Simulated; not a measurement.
# B_Si (0) in a 72-atom cell of SiO2 (P3_121)

How does the lattice of SiO2 (P3_121) respond to B_Si at charge 0, and which states lie at the filling edge? The model is a cell of 72 host atoms with 1 Si taken out and 1 B put in.

Main program and level: unnamed code; plane-wave PAW DFT, r2SCAN; relaxation and single points of a defect supercell.

## 1. The structure

The cell holds 72 atoms: 23 Si, 48 O and 1 B. Cell: a = 9.842 Å, b = 9.842 Å, c = 10.833 Å, α = 90.0°, β = 90.0°, γ = 120.0°. It derives from SiO2 (space group P3_121). Nearest the centre at fractional (0.266, 0.266, 0.500): B10 at 0.00 Å, O9 at 1.61 Å, O14 at 1.61 Å, O16 at 1.62 Å, O4 at 1.62 Å, Si30 at 3.06 Å, Si38 at 3.06 Å, Si12 at 3.06 Å.

Screening for the image-charge correction: ε∞ = (2.49, 2.49, 2.52), ε0 = (4.64, 4.64, 4.86), computed on the host (DFPT, PBEsol, on the r2SCAN cell), and a cell off the functional's own equilibrium shifts the ionic part.

The cell's shortest repeat is 9.8 Å.

The run is spin-polarised, with the moment locked to 1 μB.

## 2. Relaxing the atoms, r2SCAN

Each atom starts 0.05 Å or so off its site in a random direction: a symmetric start keeps its symmetry, and would miss off-centre moves and Jahn–Teller distortions. Forces are taken at one point at (¼, ¼, ¼). The electron count is odd, so at least one spin is unpaired; this run locks the moment at 1 μB.

The input, q0_M1.relax/input.yaml:

```yaml
crystal:
  lattice:
    - [9.84220413, 0.0, 0.0]
    - [-4.92110207, 8.52359881, 0.0]
    - [0.0, 0.0, 10.83306953]
  atoms:
    - { symbol: Si, position: [0.26551436, 0.26551436, 0.0] }
    - { symbol: Si, position: [0.0, 0.23448564, 0.33333333] }
    - { symbol: Si, position: [0.23448564, 0.0, 0.16666667] }
    - { symbol: O, position: [0.13451903, 0.2066065, 0.39229212] }
    - { symbol: O, position: [0.2933935, 0.42791253, 0.05895878] }
    - { symbol: O, position: [0.07208747, 0.36548097, 0.22562545] }
    - { symbol: O, position: [0.2066065, 0.13451903, 0.10770788] }
    - { symbol: O, position: [0.36548097, 0.07208747, 0.27437455] }
    - { symbol: O, position: [0.42791253, 0.2933935, 0.44104122] }
    - { symbol: B, position: [0.26551436, 0.26551436, 0.5] }
    - { symbol: Si, position: [0.0, 0.23448564, 0.83333333] }
    - { symbol: Si, position: [0.23448564, 0.0, 0.66666667] }
    - { symbol: O, position: [0.13451903, 0.2066065, 0.89229212] }
    - { symbol: O, position: [0.2933935, 0.42791253, 0.55895878] }
    - { symbol: O, position: [0.07208747, 0.36548097, 0.72562545] }
    - { symbol: O, position: [0.2066065, 0.13451903, 0.60770788] }
    - { symbol: O, position: [0.36548097, 0.07208747, 0.77437455] }
    - { symbol: O, position: [0.42791253, 0.2933935, 0.94104122] }
    - { symbol: Si, position: [0.26551436, 0.76551436, 0.0] }
    - { symbol: Si, position: [0.0, 0.73448564, 0.33333333] }
    - { symbol: Si, position: [0.23448564, 0.5, 0.16666667] }
    - { symbol: O, position: [0.13451903, 0.7066065, 0.39229212] }
    - { symbol: O, position: [0.2933935, 0.92791253, 0.05895878] }
    - { symbol: O, position: [0.07208747, 0.86548097, 0.22562545] }
    - { symbol: O, position: [0.2066065, 0.63451903, 0.10770788] }
    - { symbol: O, position: [0.36548097, 0.57208747, 0.27437455] }
    - { symbol: O, position: [0.42791253, 0.7933935, 0.44104122] }
    - { symbol: Si, position: [0.26551436, 0.76551436, 0.5] }
    - { symbol: Si, position: [0.0, 0.73448564, 0.83333333] }
    - { symbol: Si, position: [0.23448564, 0.5, 0.66666667] }
    - { symbol: O, position: [0.13451903, 0.7066065, 0.89229212] }
    - { symbol: O, position: [0.2933935, 0.92791253, 0.55895878] }
    - { symbol: O, position: [0.07208747, 0.86548097, 0.72562545] }
    - { symbol: O, position: [0.2066065, 0.63451903, 0.60770788] }
    - { symbol: O, position: [0.36548097, 0.57208747, 0.77437455] }
    - { symbol: O, position: [0.42791253, 0.7933935, 0.94104122] }
    - { symbol: Si, position: [0.76551436, 0.26551436, 0.0] }
    - { symbol: Si, position: [0.5, 0.23448564, 0.33333333] }
    - { symbol: Si, position: [0.73448564, 0.0, 0.16666667] }
    - { symbol: O, position: [0.63451903, 0.2066065, 0.39229212] }
    - { symbol: O, position: [0.7933935, 0.42791253, 0.05895878] }
    - { symbol: O, position: [0.57208747, 0.36548097, 0.22562545] }
    - { symbol: O, position: [0.7066065, 0.13451903, 0.10770788] }
    - { symbol: O, position: [0.86548097, 0.07208747, 0.27437455] }
    - { symbol: O, position: [0.92791253, 0.2933935, 0.44104122] }
    - { symbol: Si, position: [0.76551436, 0.26551436, 0.5] }
    - { symbol: Si, position: [0.5, 0.23448564, 0.83333333] }
    - { symbol: Si, position: [0.73448564, 0.0, 0.66666667] }
    - { symbol: O, position: [0.63451903, 0.2066065, 0.89229212] }
    - { symbol: O, position: [0.7933935, 0.42791253, 0.55895878] }
    - { symbol: O, position: [0.57208747, 0.36548097, 0.72562545] }
    - { symbol: O, position: [0.7066065, 0.13451903, 0.60770788] }
    - { symbol: O, position: [0.86548097, 0.07208747, 0.77437455] }
    - { symbol: O, position: [0.92791253, 0.2933935, 0.94104122] }
    - { symbol: Si, position: [0.76551436, 0.76551436, 0.0] }
    - { symbol: Si, position: [0.5, 0.73448564, 0.33333333] }
    - { symbol: Si, position: [0.73448564, 0.5, 0.16666667] }
    - { symbol: O, position: [0.63451903, 0.7066065, 0.39229212] }
    - { symbol: O, position: [0.7933935, 0.92791253, 0.05895878] }
    - { symbol: O, position: [0.57208747, 0.86548097, 0.22562545] }
    - { symbol: O, position: [0.7066065, 0.63451903, 0.10770788] }
    - { symbol: O, position: [0.86548097, 0.57208747, 0.27437455] }
    - { symbol: O, position: [0.92791253, 0.7933935, 0.44104122] }
    - { symbol: Si, position: [0.76551436, 0.76551436, 0.5] }
    - { symbol: Si, position: [0.5, 0.73448564, 0.83333333] }
    - { symbol: Si, position: [0.73448564, 0.5, 0.66666667] }
    - { symbol: O, position: [0.63451903, 0.7066065, 0.89229212] }
    - { symbol: O, position: [0.7933935, 0.92791253, 0.55895878] }
    - { symbol: O, position: [0.57208747, 0.86548097, 0.72562545] }
    - { symbol: O, position: [0.7066065, 0.63451903, 0.60770788] }
    - { symbol: O, position: [0.86548097, 0.57208747, 0.77437455] }
    - { symbol: O, position: [0.92791253, 0.7933935, 0.94104122] }
  host:
    repeats: [2, 2, 2]
    atoms:
      - { symbol: Si, position: [0.53102872, 0.53102872, 0.0] }
      - { symbol: Si, position: [0.0, 0.46897128, 0.66666667] }
      # ... 7 more atoms of the perfect host
basis:
  ecutwfc: 500
  xc_grid: 2
hamiltonian:
  xc: r2scan
  pseudopotentials: { kind: paw, paw: { folder: soft_1 } }
kpoints:
  mp_grid: { grid: [1, 1, 1], shift: [0.25, 0.25, 0.25] }
magnetization:
  spin_polarized: true
  initial_magnetization: 1
  spin_locking: { lock_magnetization: hard }
scf:
  occupations: { method: fixed }
  max_iter: 80
output:
  forces: true
  charged_corrections:
    epsilon: [2.49, 2.49, 2.52]
    static_epsilon: [4.64, 4.64, 4.86]
    defect_position: [0.265514, 0.265514, 0.5]
relax:
  f_tol: 0.02
  max_steps: 80
  random_displacement: { amplitude: 0.05, seed: 955 }
checkpoint:
  write: "../q0_M1.relax.run"
  compress: false
  write_wavefunctions: true
  write_every: 100000
```

Started as:

```bash
> dft run input.yaml --threads 8 --pin off --max-ram 22609MiB --backend cpu --events-out ev --progress --plain --runs-dir out
```

Numbers of over 12 decimals in the logs are rounded to 6 here.

Output:

```text
[... repeated set-up lines and file paths are left out, and long positions are rounded to six places ...]
Warning: This run holds its total moment fixed (magnetization.spin_locking.lock_magnetization: hard) and mixes its density by anderson or broyden (scf.mixing.algorithm, typed or taken by auto). [...]
Engine: dft, aarch64-unknown-linux-gnu
Pseudopotentials: kind: paw
Pseudopotential: Si, paw, valence charge 4, recommended cutoff 500 eV (meta_gga), soft_1/Si.paw
Pseudopotential: O, paw, valence charge 6, recommended cutoff 500 eV (meta_gga), soft_1/O.paw
Pseudopotential: B, paw, valence charge 3, recommended cutoff 500 eV (meta_gga), soft_1/B.paw
Functional definition: r2SCAN
  parameter k0 = 0.174
  parameter k1 = 0.065
  parameter a1 = 4.9479
  exchange = r2scan_x(k0 = k0, k1 = k1, a1 = a1)
  correlation = r2scan_c
Crystal: 72 atoms, lattice volume = 908.797 Å³
Basis set: ecut = 500 eV, 23025 PW (Γ), exchange–correlation on 144×144×160 points (8 copies of the dense FFT grid, shifted against one another)
Bands: 264, of which v1, the nominal top of the filled ones, is band 192 counted from 1 (191 counted from 0)
Symmetry: 1 space group operations
k-points: 1
Non-local potential: Si, projectors of the file, l = 0: 2, l = 1: 2, l = 2: 1
Non-local potential: O, projectors of the file, l = 0: 2, l = 1: 2, l = 2: 1
Non-local potential: B, projectors of the file, l = 0: 2, l = 1: 2, l = 2: 1
PAW form: soft (Blöchl's): semilocal exchange-correlation on the pseudo side does not see the compensation charge
PAW frozen core: Si, regenerated for the run's functional (the file was generated under x = pbe(κ = 0.804, μ = 0.219515), c = pbe(β = 0.066725))
PAW frozen core: O, regenerated for the run's functional (the file was generated under x = pbe(κ = 0.804, μ = 0.219515), c = pbe(β = 0.066725))
PAW frozen core: B, regenerated for the run's functional (the file was generated under x = pbe(κ = 0.804, μ = 0.219515), c = pbe(β = 0.066725))
PAW one-centre angular grid: Si, 302 points (default); XC on 160 Gauss nodes
PAW one-centre angular grid: O, 302 points (default); XC on 160 Gauss nodes
PAW one-centre angular grid: B, 302 points (default); XC on 223 of its mesh's 2233 points in the sphere
Initial density: superposition of atomic densities (chi_scale 0.1, normalization cell, long waves kept (reshape's long-wave potential 0.13 eV rms))
Starting moments: Σ|m| = 1 μB on 72 of 72 sites
Initial wavefunctions: pseudopotential atomic-orbital guess
Functional: x = r2scan, c = r2scan; τ floored in thin density (d = 2e-4 eV/Å³)
SCF iter   1: F=—  HF=-42259.129383 eV  |F-HF|=—  |Δ(HF+E_count)|=         —  Δρ=6.49e-2 (↑6.46e-2 ↓6.49e-2)  dr2=1.38e2  dr2_τ=4.00e0  dr2_m=3.71e-1  M=1.000 μB ∫|m|=1.046 μB  β_m=1.20  ethr=3.10e-3  ⟨swp⟩=6.0  Hψ=1720  notcnv=0  defer=140
preconditioner: auto → Resta (q_TF=auto, 2.362 Å⁻¹)  ε∞=2.6  [insulator: Δε(μ)=0.100 eV  Ē_g=19.100 eV  n_scr=212 (ndim 8)  ℏωp=24.1 eV  f_vac=0.005  ε∞_Penn≈2.6]
spin=Collinear: Resta preconditioning applied to the charge; magnetization (m = ρ↑ − ρ↓) channel mixes plain (no charge-response kernel on spin).
SCF iter   2: F=—  HF=-42232.187531 eV  |F-HF|=—  |Δ(HF+E_count)|=    2.69e1  Δρ=3.18e-2 (↑3.18e-2 ↓3.16e-2)  dr2=3.43e1  dr2_τ=4.12e-1  dr2_m=7.40e-3  M=1.000 μB ∫|m|=1.146 μB  β_m=1.20  ethr=3.10e-3  ⟨swp⟩=3.0  Hψ=941  notcnv=0  defer=139  κ⁻¹=1.0e0(r=1)
SCF iter   3: F=—  HF=-42230.109232 eV  |F-HF|=—  |Δ(HF+E_count)|=    2.08e0  Δρ=1.71e-2 (↑1.62e-2 ↓1.71e-2)  dr2=5.05e0  dr2_τ=9.49e-2  dr2_m=6.27e-2  M=1.000 μB ∫|m|=1.169 μB  β_m=1.20  ethr=3.10e-3  ⟨swp⟩=3.0  Hψ=849  notcnv=0  defer=139  κ⁻¹=5.4e-2(r=2)
SCF iter   4: F=—  HF=-42230.615316 eV  |F-HF|=—  |Δ(HF+E_count)|=   5.06e-1  Δρ=1.12e-2 (↑1.07e-2 ↓1.12e-2)  dr2=1.82e0  dr2_τ=4.93e-2  dr2_m=6.33e-2  M=1.000 μB ∫|m|=1.167 μB  β_m=1.20  ethr=1.32e-3  ⟨swp⟩=2.0  Hψ=763  notcnv=0  defer=141  κ⁻¹=2.5e-2(r=3)
SCF iter   5: F=—  HF=-42230.952800 eV  |F-HF|=—  |Δ(HF+E_count)|=   3.37e-1  Δρ=7.77e-3 (↑5.45e-3 ↓7.77e-3)  dr2=9.25e-1  dr2_τ=1.91e-2  dr2_m=5.75e-2  M=1.000 μB ∫|m|=1.176 μB  β_m=1.20  ethr=4.75e-4  ⟨swp⟩=2.5  Hψ=692  notcnv=0  defer=141  κ⁻¹=7.1e-3(r=4)
SCF iter   6: F=—  HF=-42230.973972 eV  |F-HF|=—  |Δ(HF+E_count)|=   2.12e-2  Δρ=3.61e-3 (↑3.60e-3 ↓3.61e-3)  dr2=2.16e-1  dr2_τ=6.11e-3  dr2_m=6.02e-3  M=1.000 μB ∫|m|=1.162 μB  β_m=1.20  ethr=2.42e-4  ⟨swp⟩=2.0  Hψ=711  notcnv=0  defer=141  κ⁻¹=4.3e-3(r=5)
SCF iter   7: F=—  HF=-42231.052801 eV  |F-HF|=—  |Δ(HF+E_count)|=   7.88e-2  Δρ=2.54e-3 (↑8.70e-4 ↓2.54e-3)  dr2=8.60e-2  dr2_τ=1.96e-3  dr2_m=1.19e-2  M=1.000 μB ∫|m|=1.172 μB  β_m=1.20  ethr=5.63e-5  ⟨swp⟩=3.0  Hψ=810  notcnv=0  defer=141  κ⁻¹=2.9e-4(r=6)
SCF iter   8: F=—  HF=-42231.054812 eV  |F-HF|=—  |Δ(HF+E_count)|=   2.01e-3  Δρ=1.69e-3 (↑6.62e-4 ↓1.69e-3)  dr2=3.43e-2  dr2_τ=9.80e-4  dr2_m=5.55e-3  M=1.000 μB ∫|m|=1.168 μB  β_m=1.20  ethr=2.25e-5  ⟨swp⟩=2.5  Hψ=641  notcnv=0  defer=141  κ⁻¹=2.9e-4(r=7)
SCF iter   9: F=—  HF=-42231.056575 eV  |F-HF|=—  |Δ(HF+E_count)|=   1.76e-3  Δρ=7.89e-4 (↑5.31e-4 ↓7.89e-4)  dr2=9.83e-3  dr2_τ=2.51e-4  dr2_m=6.87e-4  M=1.000 μB ∫|m|=1.168 μB  β_m=1.20  ethr=8.96e-6  ⟨swp⟩=2.0  Hψ=768  notcnv=0  defer=141  κ⁻¹=2.2e-5(r=8)
[...]
relax step   6: F+E_penalty+E_count = -42235.14069566 eV  Δ(F+E_penalty+E_count) = +4.100e-3 eV  max|allowed force component| = 3.741e-1 eV/Å  Δτ_max = 0.0715 Å  (11 SCF iters, dr2 threshold 3.30e-6 eV, rejected (line search))
relax step   7: F+E_penalty+E_count = -42235.15477532 eV  Δ(F+E_penalty+E_count) = -9.980e-3 eV  max|allowed force component| = 1.568e-1 eV/Å  Δτ_max = 0.0347 Å  (15 SCF iters, accepted)
relax step   8: F+E_penalty+E_count = -42235.15567902 eV  Δ(F+E_penalty+E_count) = -9.037e-4 eV  max|allowed force component| = 9.822e-2 eV/Å  Δτ_max = 0.0379 Å  (11 SCF iters, dr2 threshold 1.54e-6 eV, accepted)
relax step   9: F+E_penalty+E_count = -42235.15784066 eV  Δ(F+E_penalty+E_count) = -2.162e-3 eV  max|allowed force component| = 3.027e-2 eV/Å  Δτ_max = 0.0192 Å  (10 SCF iters, dr2 threshold 3.78e-6 eV, accepted)
[...]
relax step  10: F+E_penalty+E_count = -42235.15805093 eV  Δ(F+E_penalty+E_count) = -2.103e-4 eV  max|allowed force component| = 1.343e-2 eV/Å  Δτ_max = 0.0130 Å  (11 SCF iters, accepted)
NSCF: frozen V_eff on 1 k-points
the band table was solved once a step of the walk had ended and its energy, with any forces and stress, was formed, with the checks that follow a solve (2899 applications of the Hamiltonian). They found nothing against the state; [...]
iter 1 solved again at ethr=5.94e-12 eV; its pass at ethr=3.10e-3 eV (dr2=2.27e-8 eV) is discarded
SCF iter   1: F=—  HF=-42235.158051 eV  |F-HF|=—  |Δ(HF+E_count)|=         —  Δρ=1.17e-6 (↑9.11e-7 ↓1.17e-6)  dr2=2.27e-8  dr2_τ=5.95e-10  dr2_m=1.14e-9  M=1.000 μB ∫|m|=1.156 μB  β_m=1.20  ethr=5.94e-12  ⟨swp⟩=1.0  Hψ=1468  notcnv=0
SCF iter   2: F=-42235.158051 eV  HF=-42235.158051 eV  |F-HF|=1.20e-8  |Δ(HF+E_count)|=   8.66e-9  Δρ=7.00e-7 (↑7.00e-7 ↓6.83e-7)  dr2=1.14e-8  dr2_τ=2.45e-10  dr2_m=2.25e-11  M=1.000 μB ∫|m|=1.156 μB  ethr=5.92e-12  ⟨swp⟩=3.0  Hψ=1088  notcnv=0
SCF 11 converged in 2 iterations: F = -42235.158051 eV  dr2 = 1.14e-8
NSCF: frozen V_eff on 1 k-points
the band table was solved once a step of the walk had ended and its energy, with any forces and stress, was formed, with the checks that follow a solve (1854 applications of the Hamiltonian). They found nothing against the state; [...]
SCF converged after 2 iterations
Stability not checked: this state was not tested for a lower state beside it, because the mixer in use, unlike msr1, does not test its closes by its own steps (another_mixer; see scf.mixing.algorithm and scf.lower_state_search)
Magnetization: 1.0000 μB (192.0000 up, 191.0000 down)
Absolute magnetization: 1.1559 μB (∫|ρ↑−ρ↓|, with the PAW one-centre terms)
Spin contamination: 0.0040 ħ² per cell (⟨S²⟩ above its minimum at these occupations)
Per-site moments (μB) at R_I (Å): [(-2.894388007605991e-5, 0.664118), (-0.00179193, 0.664137), (-3.7092446230298334e-5, 0.664663), [... 69 left out ...]
Free energy (F): -42235.158051 eV
Harris-Foulkes:  -42235.158051 eV  (|F-HF|=1.20e-8)
Internal energy: -42235.158051 eV  (E = F + TS)
E sigma→0 (E₀):  -42235.158051 eV
Fermi energy:    2.140692 (↑ 2.012920, ↓ 2.140692) eV
--- Per-component energies (eV) ---
  E_band       = -1986.550805
  E_kinetic    = 9393.763875
  E_local      = -23610.304160  (includes V_loc(G=0)·N_el)
  E_nonlocal   = 2977.982667
  E_hartree    = 8669.061722
  E_xc         = -4694.746083
  E_vxc        = -6205.598408  (∫ρ·V_xc dr)
  E_paw        = -19964.274702  (= ΣΔE_a)
  E_vpaw       = -2269.546153  (= ΣTr[D̂ρ^β])
  E_aug_tail   = 0.013468  (compensation charges beyond the density's cutoff)
  E_vtau       = 389.014397  (kinetic-family band-sum trace: ∫τ·v_τ [+ j·A + Jᵃ·Aᵃ] dr)
  E_ewald      = -15003.345261
  E_core_change = -3.309578  (= ΣΔE_core)
  E_smearing   = -0.000000  (= −TS)
  E_closure    = 0.000000  (closes the sum)
  Σ components = -42235.158051   (vs F -42235.158051, Δ=0.00e0)
--- Forces (eV/Å), atoms counted from 1 ---
  atom   1  Si     0.00031162    -0.00115033     0.00081650
  atom   2  Si     0.01122989     0.00180268     0.01001621
  [... 1 atom left out ...]
  atom   4  O     -0.00903847     0.00434223     0.00238633
  [... 4 atoms left out ...]
  atom   9  O      0.00342924    -0.00447103    -0.01298926
  atom  10  B      0.00233357    -0.01342744    -0.00836623
  [... 1 atom left out ...]
  atom  12  Si    -0.00049266     0.00647558    -0.00298738
  [... 1 atom left out ...]
  atom  14  O     -0.00246387     0.00188117    -0.00669947
  [... 1 atom left out ...]
  atom  16  O      0.00107465    -0.00044070    -0.00529363
  [... 13 atoms left out ...]
  atom  30  Si    -0.00425717     0.00228468     0.00856880
  [... 1 atom left out ...]
  atom  32  O     -0.00020908    -0.00040425     0.00202823
  [... 5 atoms left out ...]
  atom  38  Si    -0.00866674     0.00506271     0.00342976
  [... 34 atoms left out ...]
  max |Σ_I F_I| component: 7.03e-4 eV/Å
--- Band table (eV) ---
  k-point 0 ↑: bands = ["-18.3710", "-18.2198", "-18.1592", "-18.1177", [... 256 left out ...] "14.8520", "14.9201", "14.9486", "15.0553"]
  k-point 0 ↓: bands = ["-18.2950", "-18.1457", "-18.1389", "-18.0835", [... 256 left out ...] "14.8610", "14.9283", "14.9561", "15.0625"]
--- Relaxed structure (10 steps of the walk, 9 accepted, 0 SCFs on fresh bases) ---
  F+E_penalty+E_count = -42235.15805093 eV   max|allowed force component| = 1.343e-2 eV/Å
  atoms:
    - { symbol: Si, position: [0.261283, 0.261344, -0.000725] }
    - { symbol: Si, position: [0.005043, 0.233186, 0.340598] }
    [... 1 atom left out ...]
    - { symbol: O, position: [0.140733, 0.205915, 0.403898] }
    [... 4 atoms left out ...]
    - { symbol: O, position: [0.408884, 0.288546, 0.444874] }
    - { symbol: B, position: [0.265111, 0.265292, 0.499535] }
    [... 1 atom left out ...]
    - { symbol: Si, position: [0.233219, 0.005215, 0.658150] }
    [... 1 atom left out ...]
    - { symbol: O, position: [0.288528, 0.409154, 0.553884] }
    [... 1 atom left out ...]
    - { symbol: O, position: [0.206099, 0.141089, 0.595179] }
    [... 13 atoms left out ...]
    - { symbol: Si, position: [0.236329, 0.488404, 0.659750] }
    [... 1 atom left out ...]
    - { symbol: O, position: [0.284936, 0.920150, 0.556793] }
    [... 5 atoms left out ...]
    - { symbol: Si, position: [0.488244, 0.236404, 0.338925] }
    [... 34 atoms left out ...]
```

The job ended after 4.7 min (8 threads of Arm Neoverse V2, shared host; peak memory 3.7 GiB; 36 min of CPU time).

Relaxation path:

| step | energy less that of the first step (eV) | largest force component (eV/Å) |
| --- | --- | --- |
| 1 | 0.0000 | 3.6240 |
| 2 | -2.5836 | 2.3698 |
| 3 | -3.8881 | 0.7409 |
| 4 | -3.9660 | 1.0151 |
| 5 | -4.0825 | 0.2299 |
| 6 | -4.0784 | 0.3741 |
| 7 | -4.0925 | 0.1568 |
| 8 | -4.0934 | 0.0982 |
| 9 | -4.0956 | 0.0303 |
| 10 | -4.0958 | 0.0134 |

Relaxation step 6 was tried and not accepted.

The atoms that moved most (Å, from the sites as typed, ahead of the random displacement, the mean shift of all atoms taken out):

| atom | dx | dy | dz | length |
| --- | --- | --- | --- | --- |
| O9 | -0.164 | -0.044 | 0.049 | 0.177 |
| O14 | 0.044 | -0.163 | -0.048 | 0.175 |
| O6 | 0.101 | 0.022 | 0.128 | 0.164 |
| O17 | -0.029 | 0.097 | -0.127 | 0.162 |
| O4 | 0.064 | -0.009 | 0.133 | 0.148 |
| O16 | -0.038 | 0.053 | -0.129 | 0.144 |
| O40 | -0.116 | 0.042 | 0.074 | 0.144 |
| Si38 | -0.126 | 0.014 | 0.068 | 0.143 |

The largest force component ends at 0.0134 eV/Å, within the tolerance of 0.02 eV/Å. The energy fell by 4.10 eV, counted from the randomly displaced start.

Neighbours of B10 at the end:

| atom | distance (Å) |
| --- | --- |
| O14 | 1.442 |
| O9 | 1.443 |
| O16 | 1.482 |
| O4 | 1.483 |
| Si30 | 2.922 |
| Si38 | 2.925 |
| Si12 | 2.966 |
| Si2 | 2.968 |

(Continued in part 2 of 2.)

[Logs are printed without paths, hosts, clocks, repeated set-up lines and the standing remarks that a program may print on its own settings, such as how far it seeks lower states.]

[Hosts, paths, dates, database ids (printed as entryN), source tags and the programs' standing remarks are cut or masked in the printed files.]

[A defect's name tells the site on which it was built; relaxed atoms can leave that site.]

[For some hosts the program warned that the k-mesh of the response run may be too coarse for force constants and the static dielectric constant; such warnings are not shown here.]
